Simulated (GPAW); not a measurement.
# Quasiparticle gap of Li2HN (Imm2) in GPAW

How does a plane-wave GW calculation on Li2HN (Imm2) run from the first input to the gap?

Calculated with GPAW 26.7.0; LDA and many-body steps on it, plane waves.

Report form: the programs' logs are mostly left out.

## Step 1: The starting structure

It takes space group Imm2 (No. 44, orthorhombic). The conventional cell has a = 3.546 Å, b = 5.415 Å, c = 3.455 Å, α = 90.00°, β = 90.00°, γ = 90.00°. Nearest to Li lie 1 H at 1.82 Å and 3 N at 2.11 to 2.14 Å. H has 1 N at 1.03 Å and 2 Li at 1.82 Å nearest. Nearest to N lie 1 H at 1.03 Å and 6 Li at 2.11 to 2.14 Å. Farther neighbours and most contacts between anions are not listed.

The cell and positions are those that the Materials Project relaxed with its own functionals (PBE, PBE+U or r2SCAN), kept fixed.

## Step 2: Ground state

This step: GPAW 26.7.0; DFT, LDA, plane waves, PAW.

The ground-state density comes first.

Contents of run.py:

```python
import json
import numpy as np
from gpaw.mpi import world
from ase import Atoms
from gpaw import GPAW, PW, FermiDirac

atoms = Atoms(['Li', 'Li', 'H', 'N'],
    cell=[[-1.7731950000, 2.7073750000, 1.7275710000],
      [1.7731950000, -2.7073750000, 1.7275710000],
      [1.7731950000, 2.7073750000, -1.7275710000]],
    scaled_positions=[[0.8059130000, 0.5220380000, 0.2838750000],
      [0.2381630000, 0.5220380000, 0.7161250000],
      [0.2374890000, 0.2374890000, 0.0000000000],
      [0.9384350000, 0.9384350000, 0.0000000000]],
    pbc=(True, True, True))
calc = GPAW(mode=PW(600),
    xc='LDA',
    kpts={'size': (10, 10, 10), 'gamma': True},
    occupations=FermiDirac(0.001),
    nbands=-8,
    convergence={'density': 1e-6, 'bands': -3},
    maxiter=100,
    txt='gs.txt')
atoms.calc = calc
res = {'energy': atoms.get_potential_energy()}
kpts = calc.get_ibz_k_points()
res['kpts'] = kpts
res['eigenvalues'] = [calc.get_eigenvalues(kpt=k) for k in range(len(kpts))]
res['n_electrons'] = calc.get_number_of_electrons()
calc.write('gs.gpw')

if world.rank == 0:
    with open('result.json', 'w') as f:
        json.dump(res, f, default=lambda x: x.tolist())
```

Started as:

```console
$ mpirun -n 4 gpaw python run.py
```

It took 14 s on 4 MPI ranks of Arm Neoverse V2, shared host; peak memory 0.67 GiB; 54 s of CPU time.

Numbers from this step:

```
total energy               : -18.55 eV
gap                        : 2.641 eV
k of the valence top       : 0, 0, 0
k of the conduction bottom : 0.5, 0.5, 0.5
least direct gap           : 2.817 eV
```

The gap is indirect, with the least direct gap 0.18 eV higher.

## Step 3: Bands along the symmetry lines

Levels along a band path, at the cheap level, show where the edges lie and whether the meshes to come will hold them.

Contents of run.py:

```python
import json
import numpy as np
from gpaw.mpi import world
from gpaw import GPAW

path = [[0.000000, 0.000000, 0.000000],
    [0.062500, -0.062500, 0.062500],
    [0.125000, -0.125000, 0.125000],
    [0.187500, -0.187500, 0.187500],
    [0.250000, -0.250000, 0.250000],
    [0.312500, -0.312500, 0.312500],
    [0.375000, -0.375000, 0.375000],
    [0.437500, -0.437500, 0.437500],
    [0.500000, -0.500000, 0.500000],
    [0.482155, -0.482155, 0.517845],
    [0.464310, -0.464310, 0.535690],
    [0.446465, -0.446465, 0.553535],
    [0.428620, -0.428620, 0.571380],
    [0.410775, -0.410775, 0.589225],
    [0.392930, -0.392930, 0.607070],
    [0.375085, -0.375085, 0.624915],
    [0.357240, -0.357240, 0.642760],
    [-0.357240, 0.357240, 0.357240],
    [-0.312585, 0.312585, 0.312585],
    [-0.267930, 0.267930, 0.267930],
    [-0.223275, 0.223275, 0.223275],
    [-0.178620, 0.178620, 0.178620],
    [-0.133965, 0.133965, 0.133965],
    [-0.089310, 0.089310, 0.089310],
    [-0.044655, 0.044655, 0.044655],
    [0.000000, 0.000000, 0.000000],
    [0.043974, 0.043974, -0.043974],
    [0.087948, 0.087948, -0.087948],
    [0.131922, 0.131922, -0.131922],
    [0.175896, 0.175896, -0.175896],
    [0.219870, 0.219870, -0.219870],
    [0.263844, 0.263844, -0.263844],
    [0.307818, 0.307818, -0.307818],
    [0.351792, 0.351792, -0.351792],
    [0.648208, -0.351792, 0.351792],
    [0.629682, -0.370318, 0.370318],
    [0.611156, -0.388844, 0.388844],
    [0.592630, -0.407370, 0.407370],
    [0.574104, -0.425896, 0.425896],
    [0.555578, -0.444422, 0.444422],
    [0.537052, -0.462948, 0.462948],
    [0.518526, -0.481474, 0.481474],
    [0.500000, -0.500000, 0.500000],
    [0.000000, 0.000000, 0.000000],
    [0.000000, 0.062500, 0.000000],
    [0.000000, 0.125000, 0.000000],
    [0.000000, 0.187500, 0.000000],
    [0.000000, 0.250000, 0.000000],
    [0.000000, 0.312500, 0.000000],
    [0.000000, 0.375000, 0.000000],
    [0.000000, 0.437500, 0.000000],
    [0.000000, 0.500000, 0.000000],
    [0.031250, 0.468750, 0.031250],
    [0.062500, 0.437500, 0.062500],
    [0.093750, 0.406250, 0.093750],
    [0.125000, 0.375000, 0.125000],
    [0.156250, 0.343750, 0.156250],
    [0.187500, 0.312500, 0.187500],
    [0.218750, 0.281250, 0.218750],
    [0.250000, 0.250000, 0.250000],
    [0.281250, 0.218750, 0.218750],
    [0.312500, 0.187500, 0.187500],
    [0.343750, 0.156250, 0.156250],
    [0.375000, 0.125000, 0.125000],
    [0.406250, 0.093750, 0.093750],
    [0.437500, 0.062500, 0.062500],
    [0.468750, 0.031250, 0.031250],
    [0.500000, 0.000000, 0.000000],
    [0.437500, 0.000000, 0.000000],
    [0.375000, 0.000000, 0.000000],
    [0.312500, 0.000000, 0.000000],
    [0.250000, 0.000000, 0.000000],
    [0.187500, 0.000000, 0.000000],
    [0.125000, 0.000000, 0.000000],
    [0.062500, 0.000000, 0.000000],
    [0.000000, 0.000000, 0.000000],
    [0.000000, 0.000000, 0.062500],
    [0.000000, 0.000000, 0.125000],
    [0.000000, 0.000000, 0.187500],
    [0.000000, 0.000000, 0.250000],
    [0.000000, 0.000000, 0.312500],
    [0.000000, 0.000000, 0.375000],
    [0.000000, 0.000000, 0.437500],
    [0.000000, 0.000000, 0.500000],
    [0.031250, 0.031250, 0.468750],
    [0.062500, 0.062500, 0.437500],
    [0.093750, 0.093750, 0.406250],
    [0.125000, 0.125000, 0.375000],
    [0.156250, 0.156250, 0.343750],
    [0.187500, 0.187500, 0.312500],
    [0.218750, 0.218750, 0.281250],
    [0.250000, 0.250000, 0.250000]]
calc = GPAW('gs.gpw').fixed_density(kpts=path,
    symmetry='off',
    nbands=14,
    convergence={'bands': 10},
    txt='bands.txt')
res = {}
kpts = calc.get_ibz_k_points()
res['kpts'] = kpts
res['eigenvalues'] = [calc.get_eigenvalues(kpt=k) for k in range(len(kpts))]
res['n_electrons'] = calc.get_number_of_electrons()

if world.rank == 0:
    with open('result.json', 'w') as f:
        json.dump(res, f, default=lambda x: x.tolist())
```

Started as:

```console
$ mpirun -n 4 gpaw python run.py
```

It took 6.4 s on 4 MPI ranks; peak memory 0.68 GiB; 25 s of CPU time.

Numbers from this step:

```
gap                        : 2.640 eV
k of the valence top       : 0.044, 0.044, -0.044
k of the conduction bottom : 0.5, -0.5, 0.5
least direct gap           : 2.817 eV
```

The gap is 2.640 eV, −0.002 eV from the run before at this level.

The electronic bands at the labelled points (eV, zero at the top of the highest filled band; v1 is the highest filled band, c1 the lowest empty one):

```
     point      v4     v3     v2     v1    c1    c2     c3     c4
         Γ  -13.97  -2.90  -0.04   0.00  2.82  6.97   8.17   8.50
   halfway  -13.82  -3.29  -1.32  -0.74  3.46  7.66   8.69   9.49
         X  -13.67  -3.64  -2.07  -1.33  2.64  8.39  10.16  10.88
   halfway  -13.66  -3.57  -2.02  -1.65  3.08  8.50  10.09  10.36
        F0  -13.66  -3.38  -2.17  -1.87  3.95  7.82   9.84  10.32
jump to Σ0  -13.66  -3.38  -2.17  -1.87  3.95  7.82   9.84  10.32
   halfway  -13.81  -2.94  -1.79  -0.93  4.29  6.68   8.42  10.60
         Γ  -13.97  -2.90  -0.04   0.00  2.82  6.97   8.17   8.50
   halfway  -13.61  -4.98  -0.66  -0.10  4.55  7.71   8.51   9.70
        Λ0  -13.48  -5.08  -1.73  -0.89  4.71  8.33   9.18  10.34
jump to G0  -13.48  -5.08  -1.73  -0.89  4.71  8.33   9.18  10.34
   halfway  -13.61  -4.17  -1.98  -1.21  3.39  8.52   9.88  10.50
         X  -13.67  -3.64  -2.07  -1.33  2.64  8.39  10.16  10.88
 jump to Γ  -13.97  -2.90  -0.04   0.00  2.82  6.97   8.17   8.50
   halfway  -13.69  -4.17  -0.95  -0.74  4.03  7.94   8.05   9.81
         R  -13.38  -5.06  -1.46  -1.37  2.86  8.46   9.66  11.18
   halfway  -13.38  -5.06  -1.71  -1.31  3.61  7.80   9.81  10.48
         W  -13.37  -5.06  -1.89  -1.30  4.77  6.57  10.05  10.14
   halfway  -13.40  -5.37  -1.38  -0.88  5.44  6.26   9.63  10.15
         S  -13.44  -5.62  -0.95  -0.33  6.04  6.48   8.51   8.94
   halfway  -13.73  -4.40  -0.57  -0.18  4.38  7.35   8.35   8.96
         Γ  -13.97  -2.90  -0.04   0.00  2.82  6.97   8.17   8.50
   halfway  -13.85  -2.99  -1.63  -0.41  3.90  7.29   8.28   8.99
         T  -13.72  -3.04  -2.81  -0.72  4.86  7.47   7.59   8.80
   halfway  -13.55  -4.16  -2.48  -0.88  5.66  6.19   8.36  10.15
         W  -13.37  -5.06  -1.89  -1.30  4.77  6.57  10.05  10.14
```

## Step 4: Empty states on the mesh, 4×4×4 mesh, 121 bands

The sums over transitions need many empty states on a uniform mesh; this step solves for them.

Contents of run.py:

```python
import json
import numpy as np
from gpaw.mpi import world
from gpaw import GPAW

calc = GPAW('gs.gpw').fixed_density(kpts={'size': (4, 4, 4), 'gamma': True},
    parallel={'domain': 1, 'band': 1},
    txt='nscf.txt')
calc.diagonalize_full_hamiltonian(nbands=121)
calc.write('full.gpw', mode='all')
res = {}
kpts = calc.get_ibz_k_points()
res['kpts'] = kpts
res['eigenvalues'] = [calc.get_eigenvalues(kpt=k) for k in range(len(kpts))]
res['n_electrons'] = calc.get_number_of_electrons()

if world.rank == 0:
    with open('result.json', 'w') as f:
        json.dump(res, f, default=lambda x: x.tolist())
```

Started as:

```console
$ mpirun -n 4 gpaw python run.py
```

The job ended after 9.8 s (4 MPI ranks; peak memory 1.1 GiB; 39 s of CPU time).

Numbers from this step:

```yaml
gap: 2.641 eV
k_of_the_valence_top: 0, 0, 0
k_of_the_conduction_bottom: 0.5, 0.5, 0.5
least_direct_gap: 2.817 eV
k_points_computed: 18
lowest_point_of_the_top_converged_band_above_the_valence_top: 122.3728 eV
```

On this mesh the gap is 2.641 eV.

## Step 5: Screening and self-energy, 4×4×4 mesh, 51 bands, screening to 78 eV

G0W0 replaces the xc potential by the self-energy, built once from these orbitals. Only a window of levels is corrected, while the sums run over the empty bands that the input names.

This step: G0W0 on LDA, plane waves, PAW.

Contents of run.py:

```python
import json
import numpy as np
from gpaw.mpi import world
from gpaw.response.g0w0 import G0W0

gw = G0W0('full.gpw',
    filename='gw',
    kpts=[0, 17],
    bands=(2, 6),
    ecut=78,
    nbands=51,
    integrate_gamma='WS',
    ppa=True)
gw.calculate()
res = {mode: {k: v for k, v in r.items() if k != 'sigma_eskwn'}
       for mode, r in gw.all_results.items()}

if world.rank == 0:
    with open('result.json', 'w') as f:
        json.dump(res, f, default=lambda x: x.tolist())
```

Started as:

```console
$ mpirun -n 4 gpaw python run.py
```

Run time: 13 s. Hardware: 4 MPI ranks; peak memory 0.85 GiB.

This step gave:

```yaml
g0w0_gap_on_the_points_computed: 4.320 eV
least_direct_g0w0_gap_on_the_computed_points: 4.431 eV
z_at_the_valence_top: 0.7769
z_at_the_conduction_bottom: 0.8298
starting_gap_on_the_mesh: 2.641 eV
k_of_the_valence_top: 0, 0, 0
k_of_the_conduction_bottom: 0.5, 0.5, 0.5
```

The gap on the mesh goes from 2.64 eV to 4.32 eV, a correction of +1.68 eV.

Limits: finite bands, cutoff and mesh; coarse k mesh. v1 is the top filled band, c1 the lowest empty one. Levels before and after the correction, in eV, zero at the valence-band top of each column:

```
           conduction bottom  valence top
Kohn-Sham               2.64         0.00
     G0W0               4.32         0.00
```

```
                      level  energy (eV)
Kohn-Sham              Γ v2       -0.034
Kohn-Sham              Γ v1        0.000
Kohn-Sham              Γ c1        2.817
Kohn-Sham              Γ c2        6.972
Kohn-Sham  (0.5 0.5 0.5) v2       -2.065
Kohn-Sham  (0.5 0.5 0.5) v1       -1.329
Kohn-Sham  (0.5 0.5 0.5) c1        2.641
Kohn-Sham  (0.5 0.5 0.5) c2        8.396
     G0W0              Γ v2       -0.005
     G0W0              Γ v1        0.000
     G0W0              Γ c1        4.431
     G0W0              Γ c2        9.011
     G0W0  (0.5 0.5 0.5) v2       -2.567
     G0W0  (0.5 0.5 0.5) v1       -1.542
     G0W0  (0.5 0.5 0.5) c1        4.320
     G0W0  (0.5 0.5 0.5) c2       10.367
```

## Step 6: Where the time went

Times are wall times on 4 MPI ranks of Arm Neoverse V2, shared host, good to a factor of about two.

```
                          step   time  share  memory (GiB)
                  ground state   14 s   32 %          0.67
bands along the symmetry lines  6.4 s   15 %          0.68
      empty states on the mesh  9.8 s   23 %           1.1
     screening and self-energy   13 s   31 %          0.85
```

## Step 7: Results

```
LDA gap              : 2.64 eV, indirect
G0W0 gap on the mesh : 4.32 eV
GW settings          : 4×4×4 mesh, 51 bands, screening to 78 eV, Godby-Needs plasmon pole
known limits         : not at the basis limit; coarse k mesh
```

What this shows: G0W0 moves the gap on the mesh from 2.64 eV to 4.32 eV (+1.68 eV), with Z of 0.78 and 0.83 at the edges. Only 2 of the mesh's irreducible points were corrected, so a valley elsewhere could overtake. Bands and cutoff are finite, so the gap is not at the basis limit. The miss can reach some tenths of an eV and take either sign; the mesh is an error of its own. These stock PAW sets were not made for GW. In the G0W0 run levels were corrected at 2 k points alone, so a gap called «on the mesh» is the least over those, and an edge elsewhere would be missed. The 4×4×4 mesh is coarse for this cell, which bears on the long-range parts of exchange and screening.

[Paths, hosts, dates, memory and timing lines, banners, echoed tables and standing remarks are left out of the program output.]

[Logs are printed without paths, hosts, clocks, repeated set-up lines and the standing remarks that a program may print on its own settings, such as how far it seeks lower states.]

[Runs of the session that timed out or met a known fault of the program may be left out.]

[Hosts, paths, dates, database ids (printed as entryN), source tags and the programs' standing remarks are cut or masked in the printed files.]
